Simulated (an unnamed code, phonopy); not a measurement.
# NaI: B_T against temperature, fitted and tested on a withheld row

System: NaI, 1 Na and 1 I in the cell, space group Fm-3m. Cell as run: a = 4.426, b = 4.426, c = 4.426 Å, angles 60.0, 60.0, 60.0°, 2 atoms. From the study “Quasi-harmonic thermodynamics of NaI (Fm-3m)”.

Method: DFT LDA, scalar-relativistic, plane waves, PAW (unnamed code).

Phonopy-qha, vinet fit of F(V) at each temperature.

Results; the value marked ? is withheld:

| temperature (K) | B_T (GPa) |
| --- | --- |
| 75 | 19.75 |
| 100 | 19.45 |
| 125 | 19.14 |
| 150 | 18.82 |
| 175 | 18.48 |
| 200 | 18.14 |
| 225 | 17.78 |
| 250 | 17.42 |
| 275 | 17.05 |
| 300 | ? |
| 325 | 16.27 |
| 350 | 15.87 |
| 375 | 15.46 |
| 400 | 15.04 |
| 425 | 14.61 |
| 450 | 14.17 |
| 475 | 13.72 |

Fit the rows given and predict the B_T at temperature = 300 K.

**Law.** Once most modes are excited, both the growth of the volume and the vibrations' own part of the curvature go almost in proportion to T, so B_T is close to a straight line. Only rows from 300 K up are used. In symbols, B_T = c0 + c1 τ, τ = T/100 K, with B_T in GPa.

**Fit.** Least squares on 7 rows: the means are 4 for τ and 15.02 for the value; the sums about the means are Sxx = 1.75 and Sxy = -2.975. So c1 = Sxy/Sxx = -1.7 and c0 = 15.02 − c1 × 4 = 21.82.

| temperature (K) | τ | computed | fit | computed − fit |
| --- | --- | --- | --- | --- |
| 325 | 3.25 | 16.27 | 16.295 | -0.025 |
| 350 | 3.5 | 15.87 | 15.870 | 0.000 |
| 375 | 3.75 | 15.46 | 15.445 | 0.015 |
| 400 | 4 | 15.04 | 15.020 | 0.020 |
| 425 | 4.25 | 14.61 | 14.595 | 0.015 |
| 450 | 4.5 | 14.17 | 14.170 | 0.000 |
| 475 | 4.75 | 13.72 | 13.745 | -0.025 |

The modulus falls by 1.7 GPa for each 100 K, 10 % of its value at 300 K.

**Prediction.** At temperature = 300 K, τ = 3, so the law predicts 16.720 GPa. The computed value is 16.66 GPa, 0.060 below the prediction (0.4 % of it). The row lies beyond the fitted rows, so this is an extrapolation. The miss is 3.5 times the rms residual of the fit, 0.017.

Wall times in the study that this comes from, which may hold more runs than are used here (unnamed code, LDA, NaI, 2 atoms), all on 8 threads of Arm Neoverse V1, shared host:

| run | k-mesh | cutoff | q-mesh | runs | wall time |
| --- | --- | --- | --- | --- | --- |
| SCF | 6×6×6 | 420 eV | – | 1 | 0.37 s |
| cell relaxation | 6×6×6 | 420 eV | – | 2 | 0.71 to 1.5 s each |
| cell relaxation | 8×8×8 | 420 eV | – | 1 | 1.5 s |
| cell relaxation | 8×8×8 | 550 eV | – | 1 | 1.2 s |
| DFPT phonons and thermal expansion | 8×8×8 | 550 eV | 4×4×4 | 1 | 13 min |
| DFPT phonons and thermal expansion | 12×12×12 | 487.2 eV | 4×4×4 | 1 | 33 min |

[Hosts, paths, dates, database ids (printed as entryN), source tags and the programs' standing remarks are cut or masked in the printed files.]

[A step with changed settings may run another functional than the one named; its input shows which.]

[Pressures of single members of a volume series are the stress at the run's cutoff; with an incomplete basis they can lie off −dE/dV of the same runs, and they are not shown converged.]
